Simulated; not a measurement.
# The substitutional impurity Pt_Mg in MgF2 (P4_2/mnm) at charge 0, part 2 of 2

Wanted: the geometry of Pt_Mg at charge 0 in MgF2 (P4_2/mnm), and the states that it brings. We take a cell of 72 host atoms with 1 Mg taken out and 1 Pt put in.

Plane-wave PAW DFT, PBEsol; relaxation and single points of a defect supercell.

So far: Set-up; Relaxation, PBEsol.

## 3. Single point on the relaxed structure

Level of this step: plane-wave PAW DFT, PBEsol; single point of a neutral defect supercell on the structure relaxed with PBEsol; PAW set soft_1.

The relaxed structure is kept and the sampling changed to a 2×2×2 shifted mesh. This run also reports how far each state near the gap is spread.

The sampling is now a 2×2×2 shifted mesh.

q0.point/input.yaml

```yaml
crystal:
  checkpoint: "../q0.relax.run"
  host: checkpoint
basis:
  ecutwfc: 420
  xc_grid: 2
hamiltonian:
  xc: pbesol
  pseudopotentials: { kind: paw, paw: { folder: soft_1 }, xc_functional: pbe }
kpoints:
  mp_grid: { grid: [2, 2, 2], shift: [0.5, 0.5, 0.5] }
scf:
  occupations: { method: fermi_dirac, width: 0.01 }
  max_iter: 100
output:
  forces: true
  eigenvalues: true
  charged_corrections:
    epsilon: [2.03, 2.03, 2.06]
    static_epsilon: [5.73, 5.73, 4.84]
    defect_position: [0.5, 0.5, 0.666667]
  eigenstates: { localisation: true }
  populations: true
  band_densities: [{ bands: [v1, v1] }, { bands: [c1, c1] }]
  write_density: true
  write_potential: true
  volumetric_format: npy
checkpoint:
  read: "../q0.relax.run"
  write: "../q0.point.run"
  compress: false
  write_wavefunctions: false
  write_every: 100000
```

Run with:

```sh
> dft run input.yaml --threads 4 --pin off --max-ram 7536MiB --backend cpu --events-out ev --progress --plain --runs-dir out
```

Numbers of over 12 decimals in the logs are rounded to 6 here.

Log:

```text
[...]
crystal.checkpoint: the structure is that of <dir>, a `relax` run, at its step 9: its result, under pbesol at a charge of 0 e; 72 atoms read, 0 with a starting moment; crystal.structure_sha256 for this input is
[...]
Crystal: 72 atoms, lattice volume = 791.292 Å³
Basis set: ecut = 420 eV, 15483 PW (Γ), exchange–correlation on 128×128×128 points (8 copies of the dense FFT grid, shifted against one another)
Bands: 364, of which v1, the nominal top of the filled ones, is band 292 counted from 1 (291 counted from 0)
Symmetry: 1 space group operations
[...]
k-points: 4 of 8 (time reversal used)
[...]
SCF iter   3: F=-94894.388252 eV  HF=-94894.388252 eV  |F-HF|=3.41e-8  |Δ(HF+E_count)|=   4.23e-7  Δρ=3.97e-6  dr2=4.45e-8  ethr=1.71e-11  ⟨swp⟩=11.5  Hψ=10135  notcnv=0
SCF 1 converged in 3 iterations: F = -94894.388252 eV  dr2 = 4.45e-8
[...]
SCF converged after 3 iterations
Free energy (F): -94894.388252 eV
[...]
Internal energy: -94894.388252 eV  (E = F + TS)
E sigma→0 (E₀):  -94894.388252 eV
Fermi energy:    6.638097 eV
[...]
--- Forces (eV/Å), atoms counted from 1 ---
  atom   1  Mg     0.00091914     0.00182539    -0.00046237
  atom   2  Mg    -0.00180221     0.00069895    -0.00001787
  [... 12 atoms left out ...]
  atom  15  F      0.00536185     0.00362147     0.00249832
  [... 12 atoms left out ...]
  atom  28  F      0.00190548     0.00081558    -0.00273308
  [... 4 atoms left out ...]
  atom  33  F     -0.00019486    -0.00069586    -0.00044514
  atom  34  F      0.00205628     0.00136064    -0.00111400
  [... 13 atoms left out ...]
  atom  48  F     -0.00210369     0.00075124     0.00102998
  [... 5 atoms left out ...]
  atom  54  F     -0.00258813    -0.00056765     0.00237036
  [... 1 atom left out ...]
  atom  56  Mg     0.00373822    -0.00361402     0.00085456
  [... 5 atoms left out ...]
  atom  62  Mg    -0.00492177     0.00356251    -0.00012222
  [... 5 atoms left out ...]
  atom  68  Pt    -0.00033342    -0.00253582    -0.00012946
  [... 2 atoms left out ...]
  atom  71  F     -0.00618263    -0.00363868    -0.00163023
  [... 1 atom left out ...]
  max |Σ_I F_I| component: 1.19e-5 eV/Å
--- Band table (eV) ---
[...]
[... further k-points left out ...]
--- Löwdin populations: 72 sites ---
  site symbol       q [e]
     0     Mg      8.3445
     1     Mg      8.3435
  [... 12 atoms left out ...]
    14      F      7.6083
  [... 12 atoms left out ...]
    27      F      7.6022
  [... 4 atoms left out ...]
    32      F      7.7759
    33      F      7.7828
  [... 13 atoms left out ...]
    47      F      7.7828
  [... 5 atoms left out ...]
    53      F      7.6022
  [... 1 atom left out ...]
    55     Mg      8.3454
  [... 5 atoms left out ...]
    61     Mg      8.3454
  [... 5 atoms left out ...]
    67     Pt     17.0295
  [... 2 atoms left out ...]
    70      F      7.6083
  [... 1 atom left out ...]
  spilling = 0.004236 (of n_electrons = 584.000000)
--- Band densities, each state counted as filled ---
  window                                       electrons  max residual (eV)  cut levels
  bands: [v1, v1]                               2.000000             1.0e-9           0
  bands: [c1, c1]                               2.000000             1.3e-4           0
```

Wall time 85 s (4 threads of Arm Neoverse V1, shared host); peak memory 4.7 GiB; 5.6 min of CPU time.

Under PBEsol at a 2×2×2 shifted mesh the largest force component on this structure is 0.01 eV/Å.

From eigenstates.tsv, first k-point; energies on the run's zero. The participation number counts the atoms that a state is spread over, of 72; bands count from 0.

```csv
spin,band,energy (eV),occupation,participation,largest share on,share
both,286,2.728,2.00,5.2,F34,0.30
both,287,2.745,2.00,5.1,F48,0.30
both,288,4.661,2.00,1.9,Pt68,0.71
both,289,4.841,2.00,1.5,Pt68,0.81
both,290,4.997,2.00,1.6,Pt68,0.78
both,291,6.069,2.00,1.9,Pt68,0.71
both,292,7.209,0.00,2.4,Pt68,0.62
both,293,9.694,0.00,28.9,Pt68,0.13
both,294,10.660,0.00,33.6,Pt68,0.11
both,295,11.178,0.00,54.7,F33,0.03
both,296,11.275,0.00,59.6,F65,0.03
```

Under PBEsol at the first k-point of a 2×2×2 shifted mesh, the highest filled state is spread over 2 of 72 atoms, and the lowest empty one, 1.14 eV above it, is spread over 2 of 72 atoms.

Löwdin populations of the atoms near the centre, and their excess over far atoms of the same element, which can also hold differences between inequivalent host sites (the log counts sites from 0):

```csv
atom,distance from the centre (Å),electrons,excess
Pt68,0.00,17.029,-
F15,2.00,7.608,-0.168
F71,2.00,7.608,-0.168
F28,2.00,7.602,-0.174
F54,2.01,7.602,-0.174
F34,2.56,7.783,0.006
F48,2.57,7.783,0.006
Mg62,3.12,8.345,0.001
```

Smooth density of the highest filled band in the ab plane at fractional z = 0.667, through the centre, with atoms of Mg and F and Pt within 0.45 Å of it.

Ten steps, logarithmic in the rise over the least value, from '0' (0.00 Å⁻³) to '9' (0.46 Å⁻³), each cell a mean:
```
00000000000000000000000000
00000000000000000000000000
00000000000000000000000000
00000000010000000000000000
00000000000000000000000000
00000000000000000000000000
00000000000000000110000000
00000000001110001330000000
00001000012321014310000000
00000000124554531100000000
00000000124788861000000000
00000000013699951000000000
00000000003799853100000000
00000000002676753200000000
00000000132222442100000000
00000001332001221000010000
00000001320000000000000000
00000000000000000000000000
00000000000000000000000000
00000000000000001100000000
00000000000000000000000000
00000000000000000000000000
00000000000000000000000000
00000000000000000000000000
```
Columns run along a (9.3 Å), rows up along b (9.3 Å). Atoms in or near the plane, at fractional coordinates: Mg at (0.00, 0.00), F at (0.35, 0.35), F at (0.15, 0.15), Mg at (0.00, 0.50), F at (0.35, 0.85), F at (0.15, 0.65), Mg at (0.50, 0.00), F at (0.85, 0.35), F at (0.65, 0.15), Pt at (0.50, 0.50), F at (0.85, 0.85), F at (0.65, 0.65).

Smooth density of the lowest empty band in the ab plane at fractional z = 0.667, through the centre, with atoms of Mg and F and Pt within 0.45 Å of it.

Values in units of 1e-1 Å⁻³, 13 rows by 16 columns, each cell a mean:
```
0.0 0.0 0.0 0.0 0.0 0.0 0.0 0.0 0.0 0.0 0.0 0.0 0.0 0.0 0.0 0.0
0.0 0.0 0.0 0.0 0.0 0.0 0.0 0.0 0.0 0.0 0.0 0.0 0.0 0.1 0.0 0.0
0.0 0.0 0.0 0.0 0.0 0.0 0.0 0.0 0.0 0.0 0.0 0.0 0.0 0.1 0.0 0.0
0.0 0.0 0.0 0.0 0.0 0.0 0.0 0.0 0.0 0.0 0.3 0.5 0.1 0.0 0.0 0.0
0.0 0.0 0.0 0.0 0.0 0.0 0.0 0.0 0.1 0.6 3.0 0.5 0.1 0.0 0.0 0.0
0.0 0.0 0.0 0.0 0.0 0.0 0.2 1.3 5.7 3.4 0.3 0.0 0.0 0.0 0.0 0.0
0.0 0.0 0.0 0.0 0.0 0.0 1.1 6.4 4.8 1.6 0.1 0.0 0.0 0.0 0.0 0.0
0.0 0.0 0.0 0.0 0.0 0.7 1.1 4.2 0.9 0.4 0.0 0.0 0.0 0.0 0.0 0.0
0.0 0.0 0.0 0.0 0.3 1.9 1.4 0.0 0.0 0.0 0.0 0.0 0.0 0.0 0.0 0.0
0.0 0.0 0.0 0.0 0.2 0.3 0.0 0.0 0.0 0.0 0.0 0.0 0.0 0.0 0.0 0.0
0.0 0.0 0.1 0.0 0.0 0.0 0.0 0.0 0.0 0.0 0.0 0.0 0.0 0.0 0.0 0.0
0.0 0.0 0.0 0.0 0.0 0.0 0.0 0.0 0.0 0.0 0.0 0.0 0.0 0.0 0.0 0.0
0.0 0.0 0.0 0.0 0.0 0.0 0.0 0.0 0.0 0.0 0.0 0.0 0.0 0.0 0.0 0.0
```
Columns run along a (9.3 Å), rows up along b (9.3 Å). Atoms in or near the plane, at fractional coordinates: Mg at (0.00, 0.00), F at (0.35, 0.35), F at (0.15, 0.15), Mg at (0.00, 0.50), F at (0.35, 0.85), F at (0.15, 0.65), Mg at (0.50, 0.00), F at (0.85, 0.35), F at (0.65, 0.15), Pt at (0.50, 0.50), F at (0.85, 0.85), F at (0.65, 0.65).

Electrostatic potential energy in the ab plane at fractional z = 0.667, through the centre, with atoms of Mg and F and Pt within 0.45 Å of it. With pseudopotentials it is smooth inside the atoms' cores, unlike the true potential.

Ten even steps from '_' (-59 eV) to '@' (11 eV), each cell a mean:
```
__::##@@@@@@@@@@@@@@%%++____::##@@@@@@@@@@@@@@%%++__
++##%%@@@@@@@@@@%%%%%%%%**++##%%@@@@@@@@@@@@%%%%%%**
%%@@@@@@@@@@@@%%==--++%%@@%%@@@@@@@@@@@@%%==--++%%%%
@@@@@@@@@@@@@@##--::==%%@@@@@@@@@@@@@@@@##--::==%%@@
@@@@@@@@@@@@@@%%++==**@@@@@@@@@@@@@@@@@@%%====**@@@@
@@@@@@@@@@@@@@@@@@@@@@@@@@@@@@@@@@@@@@@@@@@@%%@@@@@@
@@@@@@##**%%@@@@@@@@@@@@@@@@@@@@##**%%@@@@@@@@@@@@@@
@@@@##----++@@@@@@@@@@@@@@@@@@##--::++%%@@@@@@@@@@@@
@@@@**--::++@@@@@@@@@@@@@@@@@@**--::==@@@@@@@@@@@@@@
##%%%%****%%@@@@@@@@@@%%**++**##**++##@@@@@@@@@@%%%%
::==%%@@@@@@@@@@@@@@%%==..__..**%%@@@@@@@@@@@@%%##--
__..##@@@@@@@@@@@@@@##::______==%%@@@@@@@@@@@@%%==__
__::##@@@@@@@@@@@@@@##::______++%%@@@@@@@@@@@@%%++..
++##%%@@@@@@@@@@%%##%%++--::==##@@@@@@@@@@%%%%%%%%**
%%@@@@@@@@@@@@%%==--++%%%%%%%%@@@@@@@@@@%%==--++%%%%
@@@@@@@@@@@@@@##--::==%%@@@@@@@@@@@@@@@@##--::==%%@@
@@@@@@@@@@@@@@%%++==**@@@@@@@@@@@@@@@@@@%%++==**@@@@
@@@@@@@@@@@@@@@@@@%%@@@@@@@@@@@@@@@@@@@@@@@@%%@@@@@@
@@@@@@##**%%@@@@@@@@@@@@@@@@@@@@####%%@@@@@@@@@@@@@@
@@@@##--::==@@@@@@@@@@@@@@@@@@##----++@@@@@@@@@@@@@@
@@@@##--::==@@@@@@@@@@@@@@@@@@##--::==%%@@@@@@@@@@@@
##%%%%**++%%@@@@@@@@@@%%%%##%%%%**++##@@@@@@@@@@%%%%
..==%%@@@@@@@@@@@@@@%%##--::==%%@@@@@@@@@@@@@@%%##--
__..**@@@@@@@@@@@@@@%%==____..##@@@@@@@@@@@@@@%%==__
```
Columns run along a (9.3 Å; values clipped at the 3rd and 97th percentile), rows up along b (9.3 Å). Atoms in or near the plane, at fractional coordinates: Mg at (0.00, 0.00), F at (0.35, 0.35), F at (0.15, 0.15), Mg at (0.00, 0.50), F at (0.35, 0.85), F at (0.15, 0.65), Mg at (0.50, 0.00), F at (0.85, 0.35), F at (0.65, 0.15), Pt at (0.50, 0.50), F at (0.85, 0.85), F at (0.65, 0.65).

From the caveats of place-levels on the PBEsol run of this state at a 2×2×2 shifted mesh, each cut to its opening words:

- charge 0: its alignment with the host at atomic sites is doubtful: the mean over the far sites moves by +0.1041 eV from their farther parts to their nearer, more than [...]

## 4. Outcome

| Quantity | Value |
| --- | --- |
| charge | 0 |
| total moment | none, the run has no spin polarisation |
| energy gained in the first finished relaxation of this state as set up | 3.35 eV, from the randomly displaced start |
| largest displacement from the ideal sites | 0.57 Å |
| neighbours of Pt68 | F 2.00, F 2.00, F 2.00, F 2.00, F 2.57, F 2.57 Å |
| move of Pt68 off its site | 0.00 Å |
| highest filled state at the first k-point | spread over 2 of 72 atoms |
| lowest empty state at the first k-point | 1.14 eV above it, spread over 2 of 72 atoms |

In words: At charge 0 the cell relaxes by 3.35 eV from its start (a figure that depends in part on that start) in its first finished relaxation; after the last one (PBEsol) atoms stand up to 0.57 Å from the ideal sites; at the first k-point the highest filled state is spread over 2 of 72 atoms and the lowest empty one lies 1.14 eV above it. place-levels (PBEsol) holds charge 0 at 0 μB, and puts (+1/0) at 3.02 eV and (0/−1) at 5.10 eV above the valence top, with a gap of 6.89 eV. The energy fell by 3.348 eV from the randomly displaced start; against the sites as typed, F48 ends farthest off, by 0.57 Å, once the mean shift is taken out. Limits: PBEsol makes the gap too small and tends to spread out bound carriers; spin–orbit coupling, which can matter with heavy atoms, is left out.

[Logs are printed without paths, hosts, clocks, repeated set-up lines and the standing remarks that a program may print on its own settings, such as how far it seeks lower states.]

[Hosts, paths, dates, database ids (printed as entryN), source tags and the programs' standing remarks are cut or masked in the printed files.]

[A defect's name tells the site on which it was built; relaxed atoms can leave that site.]

[For some hosts the program warned that the k-mesh of the response run may be too coarse for force constants and the static dielectric constant; such warnings are not shown here.]
